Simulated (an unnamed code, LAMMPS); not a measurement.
## Liquid mixture of sulfolane and H2O at 260 K (192 atoms): a reference run and its variants

Density of this cell: 1.29 g/cm³. The cell holds 192 atoms: 28 O, 12 S, 48 C and 104 H. Its edges and angles: a = 12.507 Å, b = 12.507 Å, c = 12.507 Å, α = 90.0°, β = 90.0°, γ = 90.0°. 12 sulfolane, 4 H2O placed at random, at 1.28 g/cm³; overlaps pushed apart, then 10 ps at 450 K with MMFF94 bonds, angles, torsions, charges and radii (Halgren, J. Comput. Chem. 17, 490 (1996)) in harmonic and 12-6 forms; SPC/E water (Berendsen, Grigera and Straatsma, J. Phys. Chem. 91, 6269 (1987)). Snapshot after 20 ps at 260 K and fixed volume.

Geometry: as built.

Reference run: Kohn-Sham DFT, PBE+D3(BJ), PAW (set soft_2), plane waves (unnamed code), cutoff 420 eV, Γ point, fermi-dirac smearing of 0.025 eV.

| Property | Result |
| --- | --- |
| r.m.s. force component | 0.8528 eV/Å |
| pressure | 3.329 GPa |
| gap (highest filled to lowest empty level) | 4.716 eV |
| SCF cycles | 11 |
| time | 17 s on 8 threads of AMD EPYC 7R13 (Zen 3), shared host |

Q: Estimate how much each variant changes the results, and its time and memory.
- own harder PAW set (930 eV)
- functional PBE0+D3(BJ)
- functional revPBE+D3(BJ)
- support functions medium
- r2SCAN+rVV10 (500 eV)
- support functions high

Differences are against the plane-wave reference (Kohn-Sham DFT, PBE+D3(BJ), PAW (set soft_2), plane waves), whose r.m.s. force component is 0.853 eV/Å. Energies are set beside the reference only for runs with its functional, potentials and electron count. Times are for 8 threads of AMD EPYC 7R13 (Zen 3), shared host. The reference's time includes ELF and grids, which some other runs skip.

```
                        run  Δ force, r.m.s. (meV/Å)  share of r.m.s. force (%)  Δ energy (meV/atom)  Δ pressure (GPa)  Δ gap (eV)  cycles     time  host memory (GiB)
                  reference                        -                          -                    -                 -           -      11     17 s                2.8
own harder PAW set (930 eV)                     5.10                      0.598                    -           -0.0157      0.0014      13     57 s                8.5
     functional PBE0+D3(BJ)                      291                       34.1                    -             -3.04        2.46      18  3.5 min                7.2
   functional revPBE+D3(BJ)                     65.3                       7.65                    -             0.353       0.148      11     16 s                2.8
   support functions medium                     6.21                      0.728                -4.01           -0.0321     -9.0e-4      14     83 s                3.7
      r2SCAN+rVV10 (500 eV)                      189                       22.2                    -             -1.90       0.471      11  1.7 min                7.5
     support functions high                     6.08                      0.713                -4.07           -0.0368      4.0e-4      18  4.8 min                 14
```

Among the changes of functional, dispersion, potentials or spin set against this reference, functional PBE0+D3(BJ) moves the forces most, by 291 meV/Å r.m.s. (34 %). Among numerical settings the force difference runs from 6.1 meV/Å (support functions high) to 6.2 meV/Å (support functions medium). At 192 atoms the fastest of the runs at a preset level, support functions medium, takes roughly 5 times the time of plane waves (whose run also made extra analyses, so the like-for-like ratio is larger), in 14 SCF cycles against 11. In energy the support functions at preset levels lie below plane waves at 420 eV. Their grid holds more waves than that cutoff, so part of the difference is likely the reference's own basis error. The gap changes by +2.46 eV with PBE0 (besides, the parameters of the dispersion term change with the functional). 

[Logs are printed without paths, hosts, clocks, repeated set-up lines and the standing remarks that a program may print on its own settings, such as how far it seeks lower states.]

[Hosts, paths, dates, database ids (printed as entryN), source tags and the programs' standing remarks are cut or masked in the printed files.]

[The MMFF94 radii named for the starting cell were scaled by 0.96; in molecules described by MMFF94, hydrogen bound to N, O or S took a small fixed 12-6 site in their place.]
